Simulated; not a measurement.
**Bands by layer and vacuum level of bilayer T-CdI2**

Wanted: the bands by layer, the work function or ionisation potential, and valence spectra of bilayer T-CdI2. Spin–orbit coupling is left out of the bands unless a step names it.

Calculated with an electronic-structure code; DFT, PBEsol, plane-wave PAW, default files, scalar-relativistic, in the first sound run; inputs show where later runs differ.

## Step 1: The structure

It takes space group R-3m (No. 166, trigonal). The conventional cell has a = 4.332 Å, b = 4.332 Å, c = 66.086 Å, α = 90.00°, β = 90.00°, γ = 120.00°. I has 3 Cd at 3.04 Å nearest. Nearest to I lie 3 Cd at 3.04 Å. Nearest to Cd lie 6 I at 3.04 Å. Nearest to Cd lie 6 I at 3.04 Å. Farther neighbours and most contacts between anions are not listed.

## Step 2: The crystal that the slab is cut from

The crystal itself, as given and without relaxation, is the reference for what the surface changes.

input.yaml

```yaml
crystal:
  lattice:
    - [2.1661258566, 1.2506133464, 22.0287415848]
    - [-2.1661258566, 1.2506133464, 22.0287415848]
    - [0.0, -2.5012266928, 22.0287415848]
  atoms:
    - { symbol: I, position: [0.248362, 0.248362, 0.248362] }
    - { symbol: I, position: [0.751638, 0.751638, 0.751638] }
    - { symbol: I, position: [0.137266, 0.137266, 0.137266] }
    - { symbol: I, position: [0.862734, 0.862734, 0.862734] }
    - { symbol: I, position: [0.359482, 0.359482, 0.359482] }
    - { symbol: I, position: [0.640518, 0.640518, 0.640518] }
    - { symbol: Cd, position: [0.44445, 0.44445, 0.44445] }
    - { symbol: Cd, position: [0.0, 0.0, 0.0] }
    - { symbol: Cd, position: [0.55555, 0.55555, 0.55555] }
kpoints:
  mp_grid: { grid: [6, 6, 6] }
scf:
  occupations: { method: fermi_dirac, width: 0.02 }
  n_extra_bands: 4
hamiltonian:
  xc: pbesol
  pseudopotentials: { kind: paw }
output:
  forces: true
  stress: true
```

Command:

```bash
dft run input.yaml --threads 2 --pin off --max-ram 6144MiB --backend cpu --events-out ev --progress --plain --runs-dir out
```

Numbers of over 12 decimals in the logs are rounded to 6 here.

Output:

```text
basis.fft_grid_basis auto: the FFT boxes are laid along the combinations [[1, 0, -1], [0, 1, -1], [0, 0, 1]] of the cell's own vectors, 4.332, 4.332 and 22.170 Å long. The dense box has 30×30×150 points. Along the cell's own vectors, as sized, it would have 150×150×150, 25.00 times as many. Of the 12 symmetry operations that the crystal satisfies within crystal.symmetry.tolerance (time reversal apart; of a slab, thos [...]
scf.n_extra_bands = 4 over 81 filled bands (N_el = 162.0): the run solves 85 bands
Engine: dft, aarch64-unknown-linux-gnu
Pseudopotentials: kind: paw
Pseudopotential: I, paw, valence charge 17, recommended cutoff 420 eV (normal), I.paw
Pseudopotential: Cd, paw, valence charge 20, recommended cutoff 420 eV (normal), Cd.paw
Functional definition: PBEsol
  exchange = pbesol_x
  correlation = pbesol_c
Crystal: 9 atoms, lattice volume = 358.053 Å³
Basis set: ecut = 420 eV, 7051 PW (Γ), FFT grids on a1−a3, a2−a3, a3, exchange–correlation on 60×60×300 points (8 copies of the dense FFT grid, shifted against one another)
Bands: 85, of which v1, the nominal top of the filled ones, is band 81 counted from 1 (80 counted from 0)
Symmetry: 12 space group operations
Space group: R-3m (ITA 166), of the structure as read, at distance tolerance 7.1e-5 Å
k-points: 32 of 216
Non-local potential: I, projectors of the file, l = 0: 2, l = 1: 2, l = 2: 2, l = 3: 2
Non-local potential: Cd, projectors of the file, l = 0: 3, l = 1: 2, l = 2: 2, l = 3: 1
PAW form: soft (Blöchl's): semilocal exchange-correlation on the pseudo side does not see the compensation charge
PAW frozen core: I, regenerated for the run's functional, and the local potential with it (the file was generated under x = pbe(κ = 0.804, μ = 0.219515), c = pbe(β = 0.066725))
PAW frozen core: Cd, regenerated for the run's functional, and the local potential with it (the file was generated under x = pbe(κ = 0.804, μ = 0.219515), c = pbe(β = 0.066725))
PAW one-centre angular grid: I, 590 points (default); XC on 64 Gauss nodes
PAW one-centre angular grid: Cd, 590 points (default); XC on 64 Gauss nodes
Initial density: superposition of atomic densities (neutral atoms: chi_scale 0, normalization atom), corrected by the library's trained network
Initial wavefunctions: pseudopotential atomic-orbital guess
Functional: x = pbesol(κ = 0.804, μ = 0.123457), c = pbesol(β = 0.046)
SCF iter   1: F=—  HF=-69150.827925 eV  |F-HF|=—  |Δ(HF+E_count)|=         —  Δρ=3.04e-3  dr2=4.67e-2  ethr=1.77e-3  ⟨swp⟩=7.0  Hψ=10948  notcnv=0
preconditioner: auto → Resta (q_TF=auto, 2.390 Å⁻¹)  ε∞=5.0  [insulator: Δε(μ)=2.262 eV  Ē_g=8.671 eV  σ=0.020 eV  W_gap=1.00  n_scr=88 (ndim 8)  ℏωp=17.3 eV  f_vac=0.204  D(μ)=0.00/eV (n_scr^D=0)  ε∞_Penn≈5.0]
SCF iter   2: F=—  HF=-69150.817556 eV  |F-HF|=—  |Δ(HF+E_count)|=   1.04e-2  Δρ=1.29e-3  dr2=1.08e-2  ethr=2.88e-5  ⟨swp⟩=2.7  Hψ=4717  notcnv=0
SCF iter   3: F=—  HF=-69150.815872 eV  |F-HF|=—  |Δ(HF+E_count)|=   1.68e-3  Δρ=3.12e-4  dr2=4.02e-4  ethr=6.64e-6  ⟨swp⟩=2.6  Hψ=3623  notcnv=0  defer=1
SCF iter   4: F=—  HF=-69150.816022 eV  |F-HF|=—  |Δ(HF+E_count)|=   1.49e-4  Δρ=1.24e-4  dr2=7.25e-5  ethr=2.48e-7  ⟨swp⟩=2.0  Hψ=3815  notcnv=0
SCF iter   5: F=—  HF=-69150.816256 eV  |F-HF|=—  |Δ(HF+E_count)|=   2.35e-4  Δρ=4.09e-5  dr2=9.67e-6  ethr=4.48e-8  ⟨swp⟩=2.0  Hψ=3794  notcnv=0
SCF iter   6: F=—  HF=-69150.816261 eV  |F-HF|=—  |Δ(HF+E_count)|=   4.32e-6  Δρ=1.22e-5  dr2=1.29e-6  ethr=5.97e-9  ⟨swp⟩=2.0  Hψ=3964  notcnv=0
SCF iter   7: F=—  HF=-69150.816262 eV  |F-HF|=—  |Δ(HF+E_count)|=   1.24e-6  Δρ=3.86e-6  dr2=1.03e-7  ethr=7.94e-10  ⟨swp⟩=2.1  Hψ=4021  notcnv=0
SCF iter   8: F=-69150.816262 eV  HF=-69150.816262 eV  |F-HF|=7.39e-9  |Δ(HF+E_count)|=   1.19e-7  Δρ=1.36e-6  dr2=1.23e-8  ethr=6.17e-11  ⟨swp⟩=4.0  Hψ=8991  notcnv=0
SCF 1 converged in 8 iterations: F = -69150.816262 eV  dr2 = 1.23e-8
  greatest PAW one-centre occupation: 1.000 electrons in one spin orbital (limit 2), on the Cd atom at site 7 (counted from 0), in its partial waves of l = 0
SCF converged after 8 iterations
Free energy (F): -69150.816262 eV
Harris-Foulkes:  -69150.816262 eV  (|F-HF|=7.39e-9)
Internal energy: -69150.816262 eV  (E = F + TS)
E sigma→0 (E₀):  -69150.816262 eV
Fermi energy:    5.873044 eV
--- Per-component energies (eV) ---
  E_band       = -3988.460270
  E_kinetic    = 2642.920216
  E_local      = -27347.249715  (includes V_loc(G=0)·N_el)
  E_nonlocal   = -421.041380
  E_hartree    = 13343.271380
  E_xc         = -1282.924882
  E_vxc        = -1424.957107  (∫ρ·V_xc dr)
  E_paw        = -40463.230069  (= ΣΔE_a)
  E_vpaw       = -4124.667914  (= ΣTr[D̂ρ^β])
  E_aug_tail   = 0.000188  (compensation charges beyond the density's cutoff)
  E_ewald      = -15626.060732
  E_core_change = 3.498732  (= ΣΔE_core)
  E_smearing   = -0.000000  (= −TS)
  E_closure    = 0.000000  (closes the sum)
  Σ components = -69150.816262   (vs F -69150.816262, Δ=0.00e0)
--- Forces (eV/Å), atoms counted from 1 ---
  atom   1  I     -0.00000000    -0.00000000    -0.31128085
  atom   2  I      0.00000000     0.00000000     0.31128085
  atom   3  I     -0.00000000    -0.00000000    -0.31190236
  atom   4  I      0.00000000     0.00000000     0.31190236
  atom   5  I     -0.00000000     0.00000000    -0.31082522
  atom   6  I      0.00000000    -0.00000000     0.31082522
  atom   7  Cd     0.00000000    -0.00000000     0.00036650
  atom   8  Cd     0.00000000     0.00000000     0.00000000
  atom   9  Cd     0.00000000     0.00000000    -0.00036650
  max |Σ_I F_I| component: 5.56e-17 eV/Å
--- Stress (GPa, compression-positive) ---
       -1.997399       0.000000      -0.000000
        0.000000      -1.997399      -0.000000
       -0.000000      -0.000000      -1.706981
  P = ⅓ Tr σ = -1.9006 GPa (-19.006 kbar)
```

Wall time 24 s (2 threads of Arm Neoverse V1, shared host); peak memory 1.1 GiB; 48 s of CPU time.

Numbers from this step:

```
free energy         : -69150.8163 eV
Fermi energy        : 5.873 eV
gap by band count   : 2.292 eV
symmetry operations : 12
pressure            : -1.901 GPa
```

The largest force, 0.31 eV/Å, shows that the atoms would still move at this level, mesh and basis. At -1.9 GPa the cell is away from the equilibrium volume of this level: left free, it would shrink.

## Step 3: Relaxing the atoms

System of this step: CdI2. The cell holds 6 atoms: 4 I and 2 Cd. Its edges and angles: a = 4.332 Å, b = 4.332 Å, c = 25.798 Å, α = 90.0°, β = 90.0°, γ = 120.0°. It derives from CdI2. How the cell was made: sheets cut from a layered crystal; 2 sheets. Regions: L1, 1 atom (1 I); L2, 1 atom (1 Cd); L3, 1 atom (1 I); rest, 3 atoms (2 I and 1 Cd). Vacuum lies along c.

The cut or typed positions aren't at rest, and spectra shift with geometry, so the relaxation comes first. A dispersion term is on, which sets the spacing of the sheets.

input.yaml

```yaml
crystal:
  lattice:
    - [4.332251713, 0.0, 0.0]
    - [-2.166125857, 3.751840039, 0.0]
    - [0.0, 0.0, 25.7978723201]
  atoms:
    - { symbol: I, position: [0.0, 0.0, 0.70927835] }
    - { symbol: Cd, position: [0.333333333, 0.666666667, 0.642302037] }
    - { symbol: I, position: [0.666666667, 0.333333333, 0.575315477] }
    - { symbol: I, position: [0.0, 0.0, 0.424684523] }
    - { symbol: Cd, position: [0.333333333, 0.666666667, 0.357697963] }
    - { symbol: I, position: [0.666666667, 0.333333333, 0.29072165] }
kpoints:
  mp_grid: { grid: [6, 6, 1] }
scf:
  occupations: { method: fermi_dirac, width: 0.02 }
  n_extra_bands: 8
hamiltonian:
  xc: pbesol
  pseudopotentials: { kind: paw }
  dispersion: d3bj
output:
  forces: true
  write_potential: true
  volumetric_format: []
relax:
  f_tol: 0.03
  max_steps: 45
  cell: { fix: [c, alpha, beta] }
```

Output:

```text
[...]
Crystal: 6 atoms, lattice volume = 419.316 Å³
Basis set: ecut = 420 eV, 8229 PW (Γ), exchange–correlation on 60×60×360 points (8 copies of the dense FFT grid, shifted against one another)
Bands: 62, of which v1, the nominal top of the filled ones, is band 54 counted from 1 (53 counted from 0)
Symmetry: 12 space group operations
[...]
k-points: 7 of 36
[...]
SCF iter   1: F=—  HF=-46101.940458 eV  |F-HF|=—  |Δ(HF+E_count)|=         —  Δρ=2.25e-3  dr2=2.82e-2  ethr=1.77e-3  ⟨swp⟩=16.3  Hψ=2251  notcnv=0  defer=1
[...]
SCF iter   8: F=-46101.932796 eV  HF=-46101.932796 eV  |F-HF|=1.02e-10  |Δ(HF+E_count)|=   3.57e-7  Δρ=1.20e-6  dr2=1.28e-8  ethr=9.26e-11  ⟨swp⟩=9.4  Hψ=2682  notcnv=0
SCF 1 converged in 8 iterations: F = -46101.932796 eV  dr2 = 1.28e-8
[...]
relax step   1: F+E_penalty+E_count = -46101.93279559 eV  Δ(F+E_penalty+E_count) = +0.000e0 eV  max|allowed force component| = 3.956e-1 eV/Å  Δτ_max = 0.0000 Å  P = -1.546 GPa  Ω = 419.316 Å³  fix = [c, alpha, beta]  reactions: c -1.292 GPa  (8 SCF iters, dr2 threshold 1.00e-7 eV, accepted)
Crystal: 6 atoms, lattice volume = 395.607 Å³
Basis set: ecut = 420 eV, 7665 PW (Γ), exchange–correlation on 60×60×360 points (8 copies of the dense FFT grid, shifted against one another)
[...]
iter 1 solved again at ethr=3.89e-5 eV; its pass at ethr=3.10e-3 eV (dr2=4.20e-2 eV) is discarded
[...]
SCF iter   7: F=-46102.156050 eV  HF=-46102.156050 eV  |F-HF|=1.53e-7  |Δ(HF+E_count)|=   3.13e-7  Δρ=7.52e-6  dr2=2.63e-7  ethr=5.56e-10  ⟨swp⟩=11.1  Hψ=3305  notcnv=0
SCF 2 converged in 7 iterations: F = -46102.156050 eV  dr2 = 2.63e-7
  Residual-converged pass: ⟨swp⟩=1.1  Hψ=463  notcnv=0  max |occ|·‖R‖ = 7.1e-9 eV (tolerance 1.0e-8 eV)  dr2=2.63e-7  dr2_onsite=2.13e-8  max |Δocc| = 0.0e0
relax step   2: F+E_penalty+E_count = -46102.15604950 eV  Δ(F+E_penalty+E_count) = -2.233e-1 eV  max|allowed force component| = 1.354e-1 eV/Å  Δτ_max = 0.1904 Å  P = -0.295 GPa  Ω = 395.607 Å³  energy of the carried Pulay correction = +1.934e-3 eV  fix = [c, alpha, beta]  reactions: c -0.148 GPa  (7 SCF iters, dr2 threshold 6.00e-7 eV, accepted)
Crystal: 6 atoms, lattice volume = 379.515 Å³
Basis set: ecut = 420 eV, 7335 PW (Γ), exchange–correlation on 60×60×360 points (8 copies of the dense FFT grid, shifted against one another)
[...]
SCF iter   7: F=-46102.204619 eV  HF=-46102.204619 eV  |F-HF|=7.51e-8  |Δ(HF+E_count)|=   8.52e-7  Δρ=5.67e-6  dr2=1.87e-7  ethr=5.56e-10  ⟨swp⟩=8.6  Hψ=3176  notcnv=0
SCF 3 converged in 7 iterations: F = -46102.204619 eV  dr2 = 1.87e-7
relax step   3: F+E_penalty+E_count = -46102.20461851 eV  Δ(F+E_penalty+E_count) = -4.857e-2 eV  max|allowed force component| = 1.024e-1 eV/Å  Δτ_max = 0.1950 Å  P = -0.126 GPa  Ω = 379.515 Å³  energy of the carried Pulay correction = +3.314e-3 eV  fix = [c, alpha, beta]  reactions: c -0.447 GPa  (7 SCF iters, dr2 threshold 6.00e-7 eV, accepted)
[...]
relax step   4: F+E_penalty+E_count = -46102.21439207 eV  Δ(F+E_penalty+E_count) = -9.774e-3 eV  max|allowed force component| = 5.499e-2 eV/Å  Δτ_max = 0.1946 Å  P = +0.106 GPa  Ω = 384.717 Å³  energy of the carried Pulay correction = +2.861e-3 eV  fix = [c, alpha, beta]  reactions: c +0.134 GPa  (7 SCF iters, dr2 threshold 6.00e-7 eV, accepted)
[...]
relax step   5: F+E_penalty+E_count = -46102.21788262 eV  Δ(F+E_penalty+E_count) = -3.491e-3 eV  max|allowed force component| = 6.873e-3 eV/Å  Δτ_max = 0.0486 Å  P = -0.001 GPa  Ω = 385.935 Å³  energy of the carried Pulay correction = +2.756e-3 eV  fix = [c, alpha, beta]  reactions: c +0.006 GPa  (6 SCF iters, dr2 threshold 1.89e-7 eV, accepted)
[...]
SCF iter   1: F=—  HF=-46102.215188 eV  |F-HF|=—  |Δ(HF+E_count)|=         —  Δρ=8.27e-5  dr2=4.26e-6  ethr=4.90e-6  ⟨swp⟩=5.7  Hψ=3293  notcnv=0
eigensolver tolerance schedule: the retry pair's looser diagonalisation over-reported the residual by 1243.61 of it (diagonalisation noise at an unbounded share of the residual, at the tolerance the schedule requests for it); recorded, not acted on — ethr = c·dr2/N_el stays at c = 1.0e-1
[...]
SCF iter   2: F=—  HF=-46102.214941 eV  |F-HF|=—  |Δ(HF+E_count)|=   2.48e-4  Δρ=3.85e-5  dr2=1.10e-6  ethr=3.94e-9  ⟨swp⟩=2.7  Hψ=908  notcnv=0
[...]
SCF iter   7: F=-46102.214942 eV  HF=-46102.214942 eV  |F-HF|=7.28e-12  |Δ(HF+E_count)|=    0.00e0  Δρ=3.38e-8  dr2=4.73e-12  ethr=1.00e-12  ⟨swp⟩=9.6  Hψ=2329  notcnv=0
SCF 6 converged in 7 iterations: F = -46102.214942 eV  dr2 = 4.73e-12
relax step   6: F+E_penalty+E_count = -46102.21494173 eV  Δ(F+E_penalty+E_count) = +2.941e-3 eV  max|allowed force component| = 7.034e-3 eV/Å  Δτ_max = 0.0000 Å  P = -0.001 GPa  Ω = 385.935 Å³  fix = [c, alpha, beta]  reactions: c +0.008 GPa  stress off target by 5.24e-3 GPa on what of the cell is left free  SCF on the basis re-selected at this cell (its energy is not comparable with the rows above)  (7 SCF iters)
basis re-selected at this cell: Δ(F+E_penalty+E_count) = +2.941e-3 eV, ΔP = +0.000 GPa vs the last step (what re-selecting the basis moved, of the pressure what is left beyond the Pulay correction that the steps carried, after the strain that the cell walked since its last selection, with what the two solves' SCF thresholds leave and, on support functions, any second-order correction that the steps lacked; it is no m [...]
SCF converged after 7 iterations
Free energy (F): -46102.214942 eV
[...]
Internal energy: -46102.214942 eV  (E = F + TS)
E sigma→0 (E₀):  -46102.214942 eV
Fermi energy:    1.873096 eV
[...]
--- Forces (eV/Å), atoms counted from 1 ---
  atom   1  I     -0.00000000    -0.00000000     0.00703382
  atom   2  Cd    -0.00000000    -0.00000000    -0.00645584
  atom   3  I     -0.00000000     0.00000000     0.00215805
  atom   4  I      0.00000000    -0.00000000    -0.00215805
  atom   5  Cd     0.00000000     0.00000000     0.00645584
  atom   6  I     -0.00000000     0.00000000    -0.00703382
  max |Σ_I F_I| component: 9.25e-18 eV/Å
--- Stress (GPa, compression-positive) ---
       -0.005245      -0.000000       0.000000
       -0.000000      -0.005245       0.000000
        0.000000       0.000000       0.007696
  P = ⅓ Tr σ = -0.0009 GPa (-0.009 kbar)
--- Band table (eV; the first three rows and the last of 7) ---
  k-point 0: bands = [... 50 lower, 0.6170, 0.6170, 0.7239, 0.7239, 3.4508, 4.1567, 5.0729, 5.1154, ... 4 higher]
  k-point 1: bands = [... 50 lower, 0.0373, 0.4156, 0.5438, 0.7102, 4.0873, 4.3070, 5.7408, 5.9038, ... 4 higher]
  k-point 2: bands = [... 50 lower, -0.1355, 0.3157, 0.3562, 0.5917, 3.3647, 3.7432, 5.6950, 5.7861, ... 4 higher]
  k-point 6: bands = [... 50 lower, -0.3758, -0.3758, 0.2336, 0.2336, 3.4399, 4.0394, 6.3101, 6.3101, ... 4 higher]
--- Relaxed structure (5 steps of the walk, 5 accepted, 1 SCFs on fresh bases) ---
  F+E_penalty+E_count = -46102.21494173 eV   max|allowed force component| = 7.034e-3 eV/Å   (the final SCF, on the basis selected at the relaxed cell)
  cell:  # Å, volume = 385.9353 Å³
    - [4.156234, 2.7694648884892817e-10, 0]
    - [-2.078117, 3.599404, 0]
    - [0, 0, 25.7978723201]
  atoms:
    - { symbol: I, position: [-9.852617769311483e-18, -7.882094215722096e-18, 0.693791] }
    - { symbol: Cd, position: [0.333333, 0.666667, 0.627184] }
    - { symbol: I, position: [0.666667, 0.333333, 0.560783] }
    - { symbol: I, position: [9.245162789568813e-18, 7.396130231911136e-18, 0.439217] }
    - { symbol: Cd, position: [0.333333, 0.666667, 0.372816] }
    - { symbol: I, position: [0.666667, 0.333333, 0.306209] }
```

It took 32 s on 2 threads; peak memory 0.76 GiB.

The steps of the relaxation:

| step | energy less that of the first step (eV) | largest force component (eV/Å) | pressure (GPa) | volume (Å³) |
| --- | --- | --- | --- | --- |
| 1 | 0.0000 | 0.3956 | -1.55 | 419.32 |
| 2 | -0.2233 | 0.1354 | -0.30 | 395.61 |
| 3 | -0.2718 | 0.1024 | -0.13 | 379.51 |
| 4 | -0.2816 | 0.0550 | 0.11 | 384.72 |
| 5 | -0.2851 | 0.0069 | 0.00 | 385.94 |
| 6* | -0.2821 | 0.0070 | 0.00 | 385.94 |

Relaxation steps marked * repeat the geometry before them on a plane-wave basis chosen anew for their cell, so energy and pressure can jump there.

The run keeps the 12 symmetry operations that it works with, so distortions that break them were not tested.

| cell as run | before | after | change |
| --- | --- | --- | --- |
| a (Å) | 4.332 | 4.156 | -4.1 % |
| b (Å) | 4.332 | 4.156 | -4.1 % |

The atoms that moved most (Å, along periodic axes as changes of fractional coordinates times the final cell, across vacuum about the mean position):

| atom | dx | dy | dz | length |
| --- | --- | --- | --- | --- |
| I1 | 0.000 | 0.000 | -0.400 | 0.400 |
| I6 | 0.000 | 0.000 | 0.400 | 0.400 |
| Cd5 | 0.000 | 0.000 | 0.390 | 0.390 |
| Cd2 | 0.000 | 0.000 | -0.390 | 0.390 |
| I4 | 0.000 | 0.000 | 0.375 | 0.375 |
| I3 | 0.000 | 0.000 | -0.375 | 0.375 |

Final coordinates:

```cif
data_structure
_symmetry_space_group_name_H-M 'P 1'
_symmetry_Int_Tables_number 1
_cell_length_a 4.1562
_cell_length_b 4.1562
_cell_length_c 25.7979
_cell_angle_alpha 90.000
_cell_angle_beta 90.000
_cell_angle_gamma 120.000
_cell_volume 385.94
loop_
_atom_site_label
_atom_site_type_symbol
_atom_site_fract_x
_atom_site_fract_y
_atom_site_fract_z
_atom_site_occupancy
I1 I 0.00000 0.00000 0.69379 1
Cd2 Cd 0.33333 0.66667 0.62718 1
I3 I 0.66667 0.33333 0.56078 1
I4 I 0.00000 0.00000 0.43922 1
Cd5 Cd 0.33333 0.66667 0.37282 1
I6 I 0.66667 0.33333 0.30621 1
```

This step gave:

```
free energy                                                         : -46102.2149 eV
Fermi energy                                                        : 1.873 eV
pressure                                                            : -9.31e-4 GPa
gap on the k-mesh                                                   : 2.288 eV
ionisation potential, upper face                                    : 6.136 eV
upper vacuum level less the lowest empty level (Kohn–Sham affinity) : 3.848 eV
ionisation potential, lower face                                    : 6.136 eV
```

The relaxation ends with a largest force component of 0.0070 eV/Å.

(Part 1 of 3 ends here.)

[Logs are printed without paths, hosts, clocks, repeated set-up lines and the standing remarks that a program may print on its own settings, such as how far it seeks lower states.]

[Hosts, paths, dates, database ids (printed as entryN), source tags and the programs' standing remarks are cut or masked in the printed files.]

[Maps of the electrostatic potential energy from the program leave out the sawtooth potential of an applied field or a dipole correction, so their vacuum need not be flat; work functions include it.]
